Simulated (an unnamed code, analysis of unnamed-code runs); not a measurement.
# A defect in a sheet: V_Cl in monolayer HfNCl, part 3 of 3

Question: what does V_Cl cost in monolayer HfNCl, which spin state does it take, and where do its states lie against the vacuum level? Model: a cell of 54 host atoms with 1 Cl taken out, with vacuum above and below.

unnamed code; plane-wave PAW DFT, PBEsol; supercells relaxed in a periodic cell with vacuum, the primitive cell and the final single points with the Coulomb interaction cut along the normal.

So far. Step 4 (Band edges against the vacuum level): The band edges were searched for over the zone, on the density of this mesh. The valence top lies 6.67 eV and the conduction bottom 4.33 eV below the vacuum level: a gap of 2.34 eV. Step 5 (Relaxing the neutral defect): With the common shift of the atoms taken out, the largest displacement is 0.12 Å, and the sheet with its defect is 0.03 Å thicker than the perfect one.

### 6. Energies and states on the vacuum scale

Level of this step: plane-wave PAW DFT, PBEsol, Coulomb cut-off along the normal; single point of a defect in a monolayer on the structure relaxed with PBEsol (unnamed code).

Single points with the cut-off give energies without the images along the normal, and levels against the vacuum; the images in the plane remain.

The cell differs from the one that the last finished run ended in (c 20.000 → 39.000 Å).

File q0_M1.point.pbesol/input.yaml:

```yaml
crystal:
  lattice:
    - [10.67511896, -8.6e-07, 0.0]
    - [-5.33755873, 9.24492464, 0.0]
    - [0.0, 0.0, 39.0]
  atoms:
    - { symbol: Hf, position: [0.11248911, 0.22321502, 0.53229586] }
    - { symbol: Hf, position: [0.22356053, 0.11282781, 0.46735445] }
    - { symbol: "N", position: [0.10932084, 0.22260005, 0.47732561] }
    - { symbol: "N", position: [0.22195165, 0.11052934, 0.52259681] }
    - { symbol: Cl, position: [0.33379503, 4.968e-05, 0.42126569] }
    - { symbol: Cl, position: [0.3337222, 9.421e-05, 0.57965378] }
    - { symbol: Hf, position: [0.11060559, 0.55564284, 0.5322806] }
    - { symbol: Hf, position: [0.22513434, 0.44496009, 0.46633877] }
    - { symbol: "N", position: [0.11124568, 0.55312273, 0.47729658] }
    - { symbol: "N", position: [0.22472299, 0.44685122, 0.5211524] }
    - { symbol: Cl, position: [0.33773315, 0.33502463, 0.42068689] }
    - { symbol: Cl, position: [0.33317453, 0.33508714, 0.57911812] }
    - { symbol: Hf, position: [0.11253643, 0.8889735, 0.53389518] }
    - { symbol: Hf, position: [0.22102017, 0.77713817, 0.46735822] }
    - { symbol: "N", position: [0.11782101, 0.89359444, 0.47887222] }
    - { symbol: "N", position: [0.22329439, 0.77778237, 0.52260114] }
    - { symbol: Cl, position: [0.33767848, 0.66940146, 0.420974] }
    - { symbol: Cl, position: [0.33308287, 0.66468539, 0.57897938] }
    - { symbol: Hf, position: [0.44389242, 0.22129462, 0.53389599] }
    - { symbol: Hf, position: [0.5567051, 0.11027215, 0.46735754] }
    - { symbol: "N", position: [0.44322925, 0.21600695, 0.47887528] }
    - { symbol: "N", position: [0.55607049, 0.11188827, 0.52260445] }
    - { symbol: Cl, position: [0.66458755, -0.00414913, 0.42067736] }
    - { symbol: Cl, position: [0.66939377, 0.00056531, 0.57911407] }
    - { symbol: Hf, position: [0.44453314, 0.55482504, 0.53290955] }
    - { symbol: Hf, position: [0.55055596, 0.43584308, 0.46885361] }
    - { symbol: "N", position: [0.45450051, 0.5618665, 0.47611554] }
    - { symbol: "N", position: [0.55659389, 0.44400027, 0.52262774] }
    - { symbol: Cl, position: [0.66447897, 0.3348404, 0.42096753] }
    - { symbol: Cl, position: [0.66926779, 0.33477516, 0.57898166] }
    - { symbol: Hf, position: [0.44488522, 0.889931, 0.53389544] }
    - { symbol: Hf, position: [0.55274831, 0.78328291, 0.46883232] }
    - { symbol: "N", position: [0.44024433, 0.89060887, 0.47888424] }
    - { symbol: "N", position: [0.55486392, 0.77722386, 0.52260836] }
    - { symbol: Cl, position: [0.66703193, 0.66675509, 0.5787001] }
    - { symbol: Hf, position: [0.77820431, 0.22135033, 0.5322717] }
    - { symbol: Hf, position: [0.88731964, 0.10870475, 0.46633219] }
    - { symbol: "N", position: [0.78072632, 0.22452989, 0.47728255] }
    - { symbol: "N", position: [0.88955162, 0.10911111, 0.52114115] }
    - { symbol: Cl, position: [0.99924446, -0.00361254, 0.42097747] }
    - { symbol: Cl, position: [0.99913131, 0.00089221, 0.57898039] }
    - { symbol: Hf, position: [0.77902486, 0.55608397, 0.53292586] }
    - { symbol: Hf, position: [0.88885935, 0.44656898, 0.46633213] }
    - { symbol: "N", position: [0.77195182, 0.55901777, 0.47614277] }
    - { symbol: "N", position: [0.88700726, 0.44426357, 0.52113332] }
    - { symbol: Cl, position: [1.00054556, 0.33338632, 0.42069321] }
    - { symbol: Cl, position: [1.00037877, 0.33340514, 0.57762572] }
    - { symbol: Hf, position: [0.77771803, 0.88930809, 0.53290941] }
    - { symbol: Hf, position: [0.8979712, 0.78108021, 0.46886198] }
    - { symbol: "N", position: [0.77482349, 0.87933286, 0.47611504] }
    - { symbol: "N", position: [0.88982256, 0.77897145, 0.5226344] }
    - { symbol: Cl, position: [0.99858557, 0.66914281, 0.42067805] }
    - { symbol: Cl, position: [0.99871332, 0.66438748, 0.57912116] }
  periodic: [true, true, false]
basis:
  ecutwfc: 420
  xc_grid: 2
hamiltonian:
  xc: pbesol
kpoints:
  mp_grid: { grid: [1, 1, 1] }
magnetization:
  spin_polarized: true
  initial_magnetization: 1
  spin_locking: { lock_magnetization: hard }
scf:
  occupations: { method: fixed }
  max_iter: 100
output:
  forces: true
  eigenvalues: true
  eigenstates: { localisation: true }
  populations: true
  band_densities: [{ bands: [v1, v1] }, { bands: [c1, c1] }]
  write_density: true
  write_potential: true
  volumetric_format: npy
checkpoint:
  write: "../q0_M1.point.pbesol.run"
  compress: false
  write_wavefunctions: false
  write_every: 100000
```

Run with:

```bash
$ dft run input.yaml --threads 4 --pin off --max-ram 10362MiB --backend cpu --events-out ev --progress --plain --runs-dir out
```

Numbers of over 12 decimals in the logs are rounded to 6 here.

What it wrote:

```text
[...]
Crystal: 53 atoms, lattice volume = 3848.936 Å³
Basis set: ecut = 420 eV, 75257 PW (Γ), exchange–correlation on 144×144×540 points (8 copies of the dense FFT grid, shifted against one another)
Bands: 407, of which v1, the nominal top of the filled ones, is band 339 counted from 1 (338 counted from 0)
Symmetry: 1 space group operations
[...]
k-points: 1
[...]
Starting moments: Σ|m| = 1 μB on 53 of 53 sites
[...]
SCF iter   1: F=—  HF=-305772.417919 eV  |F-HF|=—  |Δ(HF+E_count)|=         —  Δρ=3.28e-2 (↑3.25e-2 ↓3.28e-2)  dr2=2.35e2  dr2_m=1.39e-2  M=1.000 μB ∫|m|=1.016 μB  β_m=0.30  ethr=3.10e-3  ⟨swp⟩=7.0  Hψ=3728  notcnv=0  defer=124
[...]
SCF iter  17: F=-305711.009428 eV  HF=-305711.009428 eV  |F-HF|=6.69e-9  |Δ(HF+E_count)|=   1.57e-9  Δρ=1.22e-7 (↑1.22e-7 ↓9.74e-8)  dr2=5.90e-9  dr2_m=1.88e-10  M=1.000 μB ∫|m|=1.072 μB  ethr=1.00e-12  ⟨swp⟩=9.5  Hψ=5774  notcnv=0
SCF 1 converged in 17 iterations: F = -305711.009428 eV  dr2 = 5.90e-9
[...]
WARN: The output density's exchange-correlation potential varies sharply where the density is thin. Do not read a vacuum level from v_tot or v_xc, or from such a field of the output density. [...]
SCF converged after 17 iterations
[...]
Magnetization: 1.0000 μB (339.0000 up, 338.0000 down)
Absolute magnetization: 1.0844 μB (∫|ρ↑−ρ↓|, with the PAW one-centre terms)
[...]
Per-site moments (μB) at R_I (Å): [(0.012063, 0.861448), (0.015245, 0.856510), (0.00234009, 0.864978), [... 50 left out ...]
Free energy (F): -305711.009428 eV
[...]
Internal energy: -305711.009428 eV  (E = F + TS)
E sigma→0 (E₀):  -305711.009428 eV
Fermi energy:    -4.625197 (↑ -4.625197, ↓ -6.658790) eV
[...]
--- Forces (eV/Å), atoms counted from 1 ---
  atom   1  Hf     0.01124544    -0.01066778     0.00982341
  atom   2  Hf     0.00757522    -0.01056595     0.02543759
  [... 8 atoms left out ...]
  atom  11  Cl     0.01394134    -0.00016340    -0.00043174
  [... 5 atoms left out ...]
  atom  17  Cl     0.00279303     0.00370529    -0.00318805
  [... 5 atoms left out ...]
  atom  23  Cl    -0.00527929    -0.00466843    -0.00058972
  [... 2 atoms left out ...]
  atom  26  Hf     0.00948597    -0.00035014     0.00772435
  atom  27  N     -0.00412365    -0.00181506    -0.00765556
  [... 4 atoms left out ...]
  atom  32  Hf    -0.00920554    -0.00871127     0.01248775
  [... 11 atoms left out ...]
  atom  44  N      0.00428330    -0.00348363    -0.01098398
  [... 4 atoms left out ...]
  atom  49  Hf    -0.00271559     0.01000022     0.00468701
  atom  50  N      0.00274779     0.00503746    -0.00716313
  [... 1 atom left out ...]
  atom  52  Cl    -0.00085374     0.01103103     0.00085644
  [... 1 atom left out ...]
  max |Σ_I F_I| component: 1.12e-4 eV/Å
--- Band table (eV) ---
[...]
° read free of the cell's end (the report's vacuum.weakly_bound_levels)
  °? not known for the slab's own: over its row's bound_up_to_ev there, or no deeper under its free states than its continued_xc_part_ev in size
--- Löwdin populations: 53 sites ---
  site symbol       q [e]    m [muB]
     0     Hf     25.0149     0.0380
     1     Hf     25.0235     0.0541
  [... 8 atoms left out ...]
    10     Cl      7.2518     0.0089
  [... 5 atoms left out ...]
    16     Cl      7.2567     0.0022
  [... 5 atoms left out ...]
    22     Cl      7.2519     0.0089
  [... 2 atoms left out ...]
    25     Hf     25.0266     0.0611
    26      N      5.6843    -0.0038
  [... 4 atoms left out ...]
    31     Hf     25.0265     0.0611
  [... 11 atoms left out ...]
    43      N      5.6842    -0.0038
  [... 4 atoms left out ...]
    48     Hf     25.0266     0.0611
    49      N      5.6843    -0.0038
  [... 1 atom left out ...]
    51     Cl      7.2521     0.0089
  [... 1 atom left out ...]
  spilling = 0.002286 (of n_electrons = 677.000000)
--- Band densities, each state counted as filled ---
  window                                       electrons  max residual (eV)  cut levels
  bands: [v1, v1]                    1.000000 + 1.000000             2.9e-4           0
  bands: [c1, c1]                    1.000000 + 1.000000             4.0e-4           0
```

The job ended after 6.7 min (4 threads of Arm Neoverse N1, shared host; peak memory 7.5 GiB; 26 min of CPU time).

With the cut-off the largest force on the relaxed structure is 0.029 eV/Å, so the structure stays at rest.

States next to the filling edge at the first k-point, on the run's own zero (eigenstates.tsv). The participation number counts the atoms that a state is spread over, of 53; bands count from 0.

```
spin  band  energy (eV)  occupation  participation  largest share on  share
down   332       -7.190        1.00           29.0               N28   0.07
down   333       -7.151        1.00           22.0               N22   0.10
down   334       -7.150        1.00           21.9                N4   0.13
down   335       -6.864        1.00           25.4                N4   0.06
down   336       -6.794        1.00           24.9               N15   0.06
down   337       -6.659        1.00           30.1                N4   0.05
down   338       -4.508        0.00           39.7              Hf26   0.04
down   339       -4.202        0.00           40.2              Hf26   0.04
down   340       -3.590        0.00           19.4              Hf26   0.10
down   341       -3.127        0.00           31.2              Hf32   0.05
down   342       -3.127        0.00           31.2               Hf2   0.05
  up   333       -7.159        1.00           22.3               N22   0.10
  up   334       -7.159        1.00           22.2                N4   0.13
  up   335       -6.878        1.00           25.6                N4   0.06
  up   336       -6.815        1.00           25.2               N15   0.06
  up   337       -6.666        1.00           30.2                N4   0.05
  up   338       -4.625        1.00           39.6              Hf26   0.04
  up   339       -4.225        0.00           40.2              Hf26   0.04
  up   340       -3.607        0.00           19.5              Hf26   0.10
  up   341       -3.156        0.00           31.1              Hf14   0.05
  up   342       -3.156        0.00           31.1               Hf2   0.05
  up   343       -3.113        0.00           33.2              Hf13   0.05
```

Under PBEsol at the zone centre alone, the highest filled state is spin up, spread over 40 of 53 atoms, and the lowest empty one, 0.12 eV above it, is spin down, spread over 40 of 53 atoms.

Löwdin populations of the atoms near the centre, and their excess over far atoms of the same element, which can also hold differences between inequivalent host sites (the log counts sites from 0):

```
atom  distance from the centre (Å)  electrons  excess
Hf32                          2.84     25.027   0.011
Hf26                          2.84     25.027   0.011
Hf49                          2.84     25.027   0.011
 N27                          2.91      5.684   0.019
 N50                          2.92      5.684   0.019
 N44                          2.92      5.684   0.018
Cl23                          3.53      7.252   0.011
Cl11                          3.53      7.252   0.011
```

The atoms' spheres hold 0.41 of the 1 μB, none over 0.02 μB.

Spin density in the ca plane at fractional y = 0.667, through the centre, with atoms of Cl within 0.45 Å of it.

Ten even steps from '0' (-0.03 × 1e-2 e/Å³) to '9' (1.23 × 1e-2 e/Å³), each cell a mean:
```
00000000000000000012530200379986542101102210
00000000000000000001100100257764331000000000
00000000000000000000000000012221000000000000
00000000000000000000000012320000123210000000
00000000000000000000000012452101266410000000
00000000000000000000000001111000122100000000
00000000000000000000000000000000000000000000
00000000000000000000000000000000000000000000
00000000000000000000000000000000000000000000
00000000000000000000000000000000000000000000
00000000000000000000000001231000123210000000
00000000000000000000000013794101389620000000
00000000000000000000000012541000145310000000
00000000000000000000000000000100000000000000
00000000000000000000100000012221100000000000
00000000000000000001210100123322110000001000
00000000000000000000000100123221110000000000
00000000000000000000000000233221111000000000
00000000000000000000000001354211133100000000
00000000000000000000000000121000012100000000
00000000000000000000000000011000000000000000
00000000000000000000000000255432222000000000
00000000000000000001101200368765442100100000
00000000000000000012531310379987642101103210
```
Columns run along c (16.0 Å, from fractional 0.22 to 0.63 of the cell), rows up along a (10.7 Å). Atoms in or near the plane, at fractional coordinates: Cl at (0.42, 0.34), Cl at (0.58, 0.33), Cl at (0.58, 0.67), Cl at (0.42, 0.00), Cl at (0.58, 0.00).

Electrostatic potential energy in the ca plane at fractional y = 0.667, through the centre, with atoms of Cl within 0.45 Å of it. With pseudopotentials it is smooth inside the atoms' cores, unlike the true potential.

Ten even steps from '0' (-45 eV) to '9' (0 eV), each cell a mean:
```
99999999999999999998300058889999999883001699
99999999999999999999743588888899888887546899
99999999999999999999998888777888877788899999
99999999999999999999999987667888766678999999
99999999999999999999999988777888766788999999
99999999999999999999999988888899887888778999
99999999999999999999999999999999988885113799
99999999999999999999999999999999999972000599
99999999999999999999999999999999999873001699
99999999999999999999999998888999888887446899
99999999999999999999999988878898877788899999
99999999999999999999999988767888766788999999
99999999999999999999999988767888776788999999
99999999999999999999977888888898888888778999
99999999999999999998610278888999988885113799
99999999999999999998200048999999999972000599
99999999999999999998400158999999999983001699
99999999999999999999854688888999888887546899
99999999999999999999999988777888877788999999
99999999999999999999999987666888766788999999
99999999999999999999999987667888766788999999
99999999999999999999988888878898887888878999
99999999999999999999621378888999988885213799
99999999999999999998200058999999999972000599
```
Columns run along c (16.0 Å, from fractional 0.22 to 0.63 of the cell; values clipped at the 3rd and 97th percentile), rows up along a (10.7 Å). Atoms in or near the plane, at fractional coordinates: Cl at (0.42, 0.34), Cl at (0.58, 0.33), Cl at (0.58, 0.67), Cl at (0.42, 0.00), Cl at (0.58, 0.00).

Valence density in the ca plane at fractional y = 0.667, through the centre, with atoms of Cl within 0.45 Å of it. It is the smooth field of the valence electrons, not physical close to the nuclei.

Values in e/Å³, 13 rows by 16 columns, each cell a mean:
```
0.0 0.0 0.0 0.0 0.0 0.0 0.1 0.9 1.2 0.2 0.1 0.1 0.1 0.8 1.2 0.2
0.0 0.0 0.0 0.0 0.0 0.0 0.0 0.1 0.2 0.3 0.4 0.3 0.4 0.2 0.2 0.0
0.0 0.0 0.0 0.0 0.0 0.0 0.0 0.0 0.0 0.3 0.4 0.3 0.5 0.2 0.2 0.0
0.0 0.0 0.0 0.0 0.0 0.0 0.0 0.0 0.0 0.1 0.1 0.1 0.1 0.7 1.2 0.2
0.0 0.0 0.0 0.0 0.0 0.0 0.0 0.0 0.0 0.1 0.1 0.1 0.1 1.0 1.2 0.3
0.0 0.0 0.0 0.0 0.0 0.0 0.0 0.0 0.0 0.2 0.3 0.2 0.3 0.3 0.5 0.1
0.0 0.0 0.0 0.0 0.0 0.0 0.0 0.0 0.1 0.4 0.5 0.3 0.6 0.1 0.1 0.0
0.0 0.0 0.0 0.0 0.0 0.0 0.0 0.6 0.8 0.2 0.2 0.1 0.2 0.5 0.8 0.1
0.0 0.0 0.0 0.0 0.0 0.0 0.1 1.1 1.2 0.3 0.1 0.0 0.1 1.0 1.2 0.3
0.0 0.0 0.0 0.0 0.0 0.0 0.0 0.6 0.8 0.2 0.1 0.1 0.2 0.5 0.9 0.1
0.0 0.0 0.0 0.0 0.0 0.0 0.0 0.1 0.1 0.4 0.5 0.3 0.6 0.1 0.1 0.0
0.0 0.0 0.0 0.0 0.0 0.0 0.0 0.2 0.3 0.2 0.3 0.2 0.3 0.3 0.4 0.1
0.0 0.0 0.0 0.0 0.0 0.0 0.1 1.0 1.2 0.2 0.1 0.1 0.1 0.9 1.2 0.3
```
Columns run along c (16.0 Å, from fractional 0.22 to 0.63 of the cell), rows up along a (10.7 Å). Atoms in or near the plane, at fractional coordinates: Cl at (0.42, 0.34), Cl at (0.58, 0.33), Cl at (0.58, 0.67), Cl at (0.42, 0.00), Cl at (0.58, 0.00).

Formation energy from total energies, with Cl (Cl2 molecule) as references:

```
total moment (μB)  formation energy (eV)
                1                   3.42
```

### 7. Results

```
valence top of the perfect sheet below vacuum                               : 6.67 eV
gap of the perfect sheet (PBEsol)                                           : 2.34 eV
largest displacement, common shift taken out                                : 0.12 Å
atoms nearest to the centre                                                 : Hf 2.84, Hf 2.84, Hf 2.84, N 2.91, N 2.92, N 2.92 Å
formation energy, elements as references (PBEsol)                           : 3.42 eV
moment of the lowest state among those obtained                             : 1 μB
levels over 0.1 eV inside the gap, on about a quarter of the atoms or fewer : 0
further levels over 0.1 eV inside the gap, spread wider                     : 2
```

Under PBEsol the neutral defect costs 3.42 eV against the perfect sheet and the elements' reference phases, with the moment held at 1 μB, the only one obtained. At the first k-point no level inside the gap and clear of its edges is confined to about a quarter of the atoms or fewer. 2 more levels lie inside the gap, spread over more atoms. At the first k-point spread-out states at the conduction bottom hold 1.0 electrons: the defect gives electrons to the sheet's band, as a shallow donor does. The held moment may then belong to band states. The energy depends on the cell's size and k-points through band filling. What this leaves open: the images lie 10.7 Å apart in the plane; semilocal functionals make the gap too small and spread bound carriers; Kohn–Sham levels are not transition levels, and excitons, strong in sheets, are left out; spin–orbit coupling, which matters for the heavy atoms here, is left out; the binding of the gas molecule that sets a chemical potential is uncorrected; a free-standing sheet, no substrate.

[Logs are printed without paths, hosts, clocks, repeated set-up lines and the standing remarks that a program may print on its own settings, such as how far it seeks lower states.]

[Hosts, paths, dates, database ids (printed as entryN), source tags and the programs' standing remarks are cut or masked in the printed files.]

[Maps of the electrostatic potential energy from the unnamed code leave out the sawtooth potential of an applied field or a dipole correction, so their vacuum need not be flat.]
